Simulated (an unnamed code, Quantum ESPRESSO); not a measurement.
## Quantum ESPRESSO and the unnamed code on the carriers of MgS

Wanted: the same band-edge quantities of MgS from two programs at one cell.

Method: DFT LDA, scalar-relativistic, plane waves, GBRV ultrasoft pseudopotentials, in the first sound run; inputs show where later runs differ, in Quantum ESPRESSO 7.5 and the unnamed code.

### 1. The structure

It takes space group P6_3mc (No. 186, hexagonal). Conventional cell: a = 3.984 Å, b = 3.984 Å, c = 6.356 Å, α = 90.00°, β = 90.00°, γ = 120.00°. Nearest to Mg lie 4 S at 2.42 to 2.43 Å. S has 4 Mg at 2.42 to 2.43 Å nearest. Farther neighbours and most contacts between anions are not listed.

### 2. Ground state, Quantum ESPRESSO

The self-consistent density of the unstrained cell, on which its band runs build.

scf.in reads:

```
 &control
    calculation='scf',
    prefix='x',
    outdir='./tmp',
    pseudo_dir='./pseudo',
    tprnfor=.true.,
    tstress=.true.,
 /
 &system
    ibrav=0,
    nat=4,
    ntyp=2,
    ecutwfc=45.0,
    ecutrho=270.0,
    occupations='fixed',
    nbnd=18,
 /
 &electrons
    conv_thr=1.0d-12,
    mixing_beta=0.7,
    electron_maxstep=100,
 /
ATOMIC_SPECIES
 Mg     24.3050  Mg.upf
 S      32.0600  S.upf
CELL_PARAMETERS angstrom
     3.984064570    0.000000000    0.000000000
    -1.992032285    3.450301127    0.000000000
     0.000000000    0.000000000    6.356290860
ATOMIC_POSITIONS crystal
 Mg     0.666666667   0.333333333   0.496539184
 Mg     0.333333333   0.666666667   0.996539184
 S      0.333333333   0.666666667   0.378459815
 S      0.666666667   0.333333333   0.878459816
K_POINTS automatic
 6 6 4 0 0 0
```

Started as:

```console
$ OMP_NUM_THREADS=1 mpirun -n 4 pw.x -nk 4 -in scf.in > scf.out
```

The log of the run:

```text
Program PWSCF v.7.5

     This program is part of the open-source Quantum ESPRESSO suite
     for quantum simulation of materials; please cite
         "P. Giannozzi et al., J. Phys.:Condens. Matter 21 395502 (2009);
         "P. Giannozzi et al., J. Phys.:Condens. Matter 29 465901 (2017);
         "P. Giannozzi et al., J. Chem. Phys. 152 154105 (2020);
     in publications or presentations arising from this work. More details at

     Message from routine setup:
     using ibrav=0 with symmetry is DISCOURAGED, use correct ibrav instead

     G-vector sticks info
     --------------------
     sticks:   dense  smooth     PW     G-vecs:    dense   smooth      PW
     Sum        1045     703    211                44151    24045    3933

     Using Slab Decomposition

     bravais-lattice index     =            0
     lattice parameter (alat)  =       7.5288  a.u.
     unit-cell volume          =     589.6356 (a.u.)^3
     number of atoms/cell      =            4
     number of atomic types    =            2
     number of electrons       =        32.00
     number of Kohn-Sham states=           18
     kinetic-energy cutoff     =      45.0000  Ry
     charge density cutoff     =     270.0000  Ry
     scf convergence threshold =      1.0E-12
     mixing beta               =       0.7000
     number of iterations used =            8  plain     mixing
     Exchange-correlation=  SLA  PZ   NOGX NOGC
                           (   1   1   0   0   0   0   0)

     celldm(1)=   7.528791  celldm(2)=   0.000000  celldm(3)=   0.000000
     celldm(4)=   0.000000  celldm(5)=   0.000000  celldm(6)=   0.000000

     crystal axes: (cart. coord. in units of alat)
               a(1) = (   1.000000   0.000000   0.000000 )
               a(2) = (  -0.500000   0.866025   0.000000 )
               a(3) = (   0.000000   0.000000   1.595429 )

     reciprocal axes: (cart. coord. in units 2 pi/alat)
               b(1) = (  1.000000  0.577350 -0.000000 )
               b(2) = (  0.000000  1.154701  0.000000 )
               b(3) = (  0.000000 -0.000000  0.626791 )

     PseudoPot. # 1 for Mg read from file:
     ./pseudo/Mg.upf
     Pseudo is Ultrasoft, Zval = 10.0
     Using radial grid of  821 points,  7 beta functions with:
                l(1) =   0
                l(2) =   0
                l(3) =   0
                l(4) =   1
                l(5) =   1
                l(6) =   2
                l(7) =   2
     Q(r) pseudized with  8 coefficients,  rinner =    1.200   1.200   1.200
                                                       1.200   1.200

     PseudoPot. # 2 for S  read from file:
     ./pseudo/S.upf
     Pseudo is Ultrasoft + core correction, Zval =  6.0
     Using radial grid of  907 points,  6 beta functions with:
                l(1) =   0
                l(2) =   0
                l(3) =   1
                l(4) =   1
                l(5) =   2
                l(6) =   2
     Q(r) pseudized with  8 coefficients,  rinner =    1.300   1.300   1.300
                                                       1.300   1.300

     atomic species   valence    mass     pseudopotential
     Mg               10.00    24.30500     Mg( 1.00)
     S                 6.00    32.06000     S ( 1.00)

     12 Sym. Ops. (no inversion) found ( 6 have fractional translation)

   Cartesian axes

     site n.     atom                  positions (alat units)
         1        Mg     tau(   1) = (   0.5000000   0.2886751   0.7921929  )
         2        Mg     tau(   2) = (  -0.0000000   0.5773503   1.5899072  )
         3        S      tau(   3) = (  -0.0000000   0.5773503   0.6038056  )
         4        S      tau(   4) = (   0.5000000   0.2886751   1.4015200  )

     number of k points=    21
                       cart. coord. in units 2pi/alat
        k(    1) = (   0.0000000   0.0000000   0.0000000), wk =   0.0138889
        k(    2) = (   0.0000000   0.0000000   0.1566977), wk =   0.0277778
        k(    3) = (   0.0000000   0.0000000  -0.3133954), wk =   0.0138889
        k(    4) = (   0.0000000   0.1924501   0.0000000), wk =   0.0833333
        k(    5) = (   0.0000000   0.1924501   0.1566977), wk =   0.1666667
        k(    6) = (   0.0000000   0.1924501  -0.3133954), wk =   0.0833333
        k(    7) = (   0.0000000   0.3849002   0.0000000), wk =   0.0833333
        k(    8) = (   0.0000000   0.3849002   0.1566977), wk =   0.1666667
        k(    9) = (   0.0000000   0.3849002  -0.3133954), wk =   0.0833333
        k(   10) = (   0.0000000  -0.5773503   0.0000000), wk =   0.0416667
        k(   11) = (   0.0000000  -0.5773503   0.1566977), wk =   0.0833333
        k(   12) = (   0.0000000  -0.5773503  -0.3133954), wk =   0.0416667
        k(   13) = (   0.1666667   0.2886751   0.0000000), wk =   0.0833333
        k(   14) = (   0.1666667   0.2886751   0.1566977), wk =   0.1666667
        k(   15) = (   0.1666667   0.2886751  -0.3133954), wk =   0.0833333
        k(   16) = (   0.1666667   0.4811252   0.0000000), wk =   0.1666667
        k(   17) = (   0.1666667   0.4811252   0.1566977), wk =   0.3333333
        k(   18) = (   0.1666667   0.4811252  -0.3133954), wk =   0.1666667
        k(   19) = (   0.3333333   0.5773503   0.0000000), wk =   0.0277778
        k(   20) = (   0.3333333   0.5773503   0.1566977), wk =   0.0555556
        k(   21) = (   0.3333333   0.5773503  -0.3133954), wk =   0.0277778

     Dense  grid:    44151 G-vectors     FFT dimensions: (  40,  40,  64)

     Smooth grid:    24045 G-vectors     FFT dimensions: (  36,  36,  54)

     Initial potential from superposition of free atoms

     starting charge      31.3995, renormalised to      32.0000
     Starting wfcs are   18 randomized atomic wfcs

     per-process dynamical memory:    38.8 Mb

     Self-consistent Calculation

     iteration #  1     ecut=    45.00 Ry     beta= 0.70
     Davidson diagonalization with overlap
     ethr =  1.00E-02,  avg # of iterations =  5.5

     total energy              =    -298.59036522 Ry
     estimated scf accuracy    <       0.37661910 Ry

     iteration #  2     ecut=    45.00 Ry     beta= 0.70
     Davidson diagonalization with overlap
     ethr =  1.18E-03,  avg # of iterations =  2.4

     total energy              =    -298.71433803 Ry
     estimated scf accuracy    <       0.08488626 Ry

     iteration #  3     ecut=    45.00 Ry     beta= 0.70
     Davidson diagonalization with overlap
     ethr =  2.65E-04,  avg # of iterations =  2.9

     total energy              =    -298.72732490 Ry
     estimated scf accuracy    <       0.00246783 Ry

     iteration #  4     ecut=    45.00 Ry     beta= 0.70
     Davidson diagonalization with overlap
     ethr =  7.71E-06,  avg # of iterations = 10.0

     total energy              =    -298.72844599 Ry
     estimated scf accuracy    <       0.00115233 Ry

     iteration #  5     ecut=    45.00 Ry     beta= 0.70
     Davidson diagonalization with overlap
     ethr =  3.60E-06,  avg # of iterations =  3.3

     total energy              =    -298.72882201 Ry
     estimated scf accuracy    <       0.00026335 Ry

     iteration #  6     ecut=    45.00 Ry     beta= 0.70
     Davidson diagonalization with overlap
     ethr =  8.23E-07,  avg # of iterations =  2.2

     total energy              =    -298.72885644 Ry
     estimated scf accuracy    <       0.00000980 Ry

     iteration #  7     ecut=    45.00 Ry     beta= 0.70
     Davidson diagonalization with overlap
     ethr =  3.06E-08,  avg # of iterations =  4.8

     total energy              =    -298.72886576 Ry
     estimated scf accuracy    <       0.00000371 Ry

     iteration #  8     ecut=    45.00 Ry     beta= 0.70
     Davidson diagonalization with overlap
     ethr =  1.16E-08,  avg # of iterations =  2.0

     total energy              =    -298.72886556 Ry
     estimated scf accuracy    <       0.00000102 Ry

     iteration #  9     ecut=    45.00 Ry     beta= 0.70
     Davidson diagonalization with overlap
     ethr =  3.18E-09,  avg # of iterations =  3.4

     total energy              =    -298.72886593 Ry
     estimated scf accuracy    <          2.8E-09 Ry

     iteration # 10     ecut=    45.00 Ry     beta= 0.70
     Davidson diagonalization with overlap
     ethr =  8.77E-12,  avg # of iterations = 10.1

     total energy              =    -298.72886596 Ry
     estimated scf accuracy    <          5.2E-09 Ry

     iteration # 11     ecut=    45.00 Ry     beta= 0.70
     Davidson diagonalization with overlap
     ethr =  8.77E-12,  avg # of iterations =  1.1

     total energy              =    -298.72886596 Ry
     estimated scf accuracy    <          2.4E-09 Ry

     iteration # 12     ecut=    45.00 Ry     beta= 0.70
     Davidson diagonalization with overlap
     ethr =  7.42E-12,  avg # of iterations =  2.0

     total energy              =    -298.72886596 Ry
     estimated scf accuracy    <          9.7E-11 Ry

     iteration # 13     ecut=    45.00 Ry     beta= 0.70
     Davidson diagonalization with overlap
     ethr =  3.04E-13,  avg # of iterations =  3.7

     End of self-consistent calculation

          k = 0.0000 0.0000 0.0000 (  2941 PWs)   bands (ev):

   -69.8542 -69.8540 -37.2977 -37.2942 -37.2929 -37.2929 -37.2922 -37.2922
    -8.2787  -7.4652  -0.1944   2.6467   2.6467   3.0877   3.0877   3.2325
     6.5810   7.7964

          k = 0.0000 0.0000 0.1567 (  2960 PWs)   bands (ev):

   -69.8541 -69.8541 -37.2972 -37.2948 -37.2928 -37.2928 -37.2923 -37.2923
    -8.1759  -7.6045   0.1898   2.4723   2.7075   2.7075   3.0192   3.0192
     7.2946   7.9502

          k = 0.0000 0.0000-0.3134 (  2978 PWs)   bands (ev):

   -69.8541 -69.8541 -37.2960 -37.2960 -37.2926 -37.2926 -37.2926 -37.2926
    -7.9080  -7.9080   1.1960   1.1960   2.8594   2.8594   2.8594   2.8594
     8.0682   8.0682

          k = 0.0000 0.1925 0.0000 (  2986 PWs)   bands (ev):

   -69.8541 -69.8540 -37.2975 -37.2944 -37.2934 -37.2930 -37.2929 -37.2924
    -8.1320  -7.3941   0.0305   1.8251   2.2495   2.4251   3.0205   3.1115
     7.5620   8.5648

          k = 0.0000 0.1925 0.1567 (  2995 PWs)   bands (ev):

   -69.8541 -69.8541 -37.2971 -37.2949 -37.2933 -37.2930 -37.2929 -37.2925
    -8.0369  -7.5178   0.3232   1.8017   2.0523   2.5034   2.8919   2.9231
     7.9413   8.7387

          k = 0.0000 0.1925-0.3134 (  2996 PWs)   bands (ev):

   -69.8541 -69.8541 -37.2960 -37.2960 -37.2931 -37.2931 -37.2927 -37.2927
    -7.7914  -7.7914   1.0467   1.0467   2.4197   2.4197   2.7038   2.7038
     8.6667   8.6667

          k = 0.0000 0.3849 0.0000 (  3014 PWs)   bands (ev):

   -69.8541 -69.8540 -37.2969 -37.2948 -37.2945 -37.2941 -37.2934 -37.2926
    -7.7804  -7.2749   0.4813   0.7348   1.1412   2.0782   2.6899   2.8468
     8.0692   8.5793

          k = 0.0000 0.3849 0.1567 (  3005 PWs)   bands (ev):

   -69.8541 -69.8540 -37.2967 -37.2954 -37.2943 -37.2939 -37.2933 -37.2927
    -7.7107  -7.3535   0.2549   0.7393   1.4575   2.1748   2.7146   2.7221
     7.8226   8.3928

          k = 0.0000 0.3849-0.3134 (  3006 PWs)   bands (ev):

[...]
8.0447   8.0447

          k = 0.0000-0.5774 0.0000 (  3038 PWs)   bands (ev):

[...]
7.7457   8.2496

          k = 0.0000-0.5774 0.1567 (  3020 PWs)   bands (ev):

[...]
7.5413   7.9060

          k = 0.0000-0.5774-0.3134 (  3004 PWs)   bands (ev):

[...]
7.6806   7.6806

          k = 0.1667 0.2887 0.0000 (  3000 PWs)   bands (ev):

[...]
8.7035   9.2606

          k = 0.1667 0.2887 0.1567 (  3005 PWs)   bands (ev):

[...]
8.4922   9.0991

          k = 0.1667 0.2887-0.3134 (  3010 PWs)   bands (ev):

[...]
8.6676   8.6676

          k = 0.1667 0.4811 0.0000 (  3013 PWs)   bands (ev):

[...]
8.2412   8.8157

          k = 0.1667 0.4811 0.1567 (  3010 PWs)   bands (ev):

[...]
8.1186   8.9055

          k = 0.1667 0.4811-0.3134 (  3020 PWs)   bands (ev):

   -69.8540 -69.8540 -37.2963 -37.2963 -37.2941 -37.2941 -37.2934 -37.2934
    -7.3983  -7.3983   0.1496   0.1496   1.7019   1.7019   2.5799   2.5799
     8.3029   8.3029

          k = 0.3333 0.5774 0.0000 (  2994 PWs)   bands (ev):

   -69.8540 -69.8540 -37.2958 -37.2958 -37.2944 -37.2944 -37.2944 -37.2935
    -7.3357  -7.3357   0.5875   0.8223   0.8223   1.7917   1.7948   1.7948
     7.8094  10.1155

          k = 0.3333 0.5774 0.1567 (  3015 PWs)   bands (ev):

   -69.8540 -69.8540 -37.2961 -37.2961 -37.2943 -37.2941 -37.2941 -37.2936
    -7.3315  -7.3315   0.4872   0.4872   0.7250   1.5603   2.2918   2.2918
     8.3355   9.5318

          k = 0.3333 0.5774-0.3134 (  3024 PWs)   bands (ev):

   -69.8540 -69.8540 -37.2964 -37.2964 -37.2940 -37.2940 -37.2939 -37.2939
    -7.3273  -7.3273   0.2747   0.2747   1.0991   1.0991   2.6867   2.6867
     8.8814   8.8815

     highest occupied, lowest unoccupied level (ev):     3.2325    6.5810

!    total energy              =    -298.72886596 Ry
     estimated scf accuracy    <          7.4E-13 Ry

     The total energy is the sum of the following terms:
     one-electron contribution =    -227.29084046 Ry
     hartree contribution      =     114.49998768 Ry
     xc contribution           =     -49.89316106 Ry
     ewald contribution        =    -136.04485212 Ry

     convergence has been achieved in  13 iterations

     Forces acting on atoms (cartesian axes, Ry/au):

     atom    1 type  1   force =     0.00000000   -0.00000000    0.00000294
     atom    2 type  1   force =     0.00000000    0.00000000    0.00000294
     atom    3 type  2   force =     0.00000000    0.00000000   -0.00000294
     atom    4 type  2   force =     0.00000000   -0.00000000   -0.00000294

     Total force =     0.000006     Total SCF correction =     0.000000

     Computing stress (Cartesian axis) and pressure

          total   stress  (Ry/bohr**3)                   (kbar)     P=        0.05
   0.00000040   0.00000000   0.00000000            0.06        0.00        0.00
   0.00000000   0.00000040   0.00000000            0.00        0.06        0.00
   0.00000000   0.00000000   0.00000025            0.00        0.00        0.04

     Writing all to output data dir ./tmp/x.save/ :
     XML data file, charge density, pseudopotentials, collected wavefunctions

   JOB DONE.
```

Elapsed: 13 s, on 4 MPI ranks of Arm Neoverse V1, shared host; peak memory 0.14 GiB.

This step gave:

| Item | Value |
| --- | --- |
| free energy | -4064.4133 eV |
| energy per atom | -1016.1033 eV |
| volume per atom | 21.84 Å³ |
| pressure | 0.005333 GPa |
| gap on the ground-state mesh | 3.349 eV |

At this level the gap is 3.35 eV on the k-mesh of the self-consistent run, which can miss the band edges.

[end of part 1 of 5]

[Launcher and loader lines and one remark on files are left out of these logs.]

[Logs are printed without paths, hosts, clocks, repeated set-up lines and the standing remarks that a program may print on its own settings, such as how far it seeks lower states.]

[Hosts, paths, dates, database ids (printed as entryN), source tags and the programs' standing remarks are cut or masked in the printed files.]
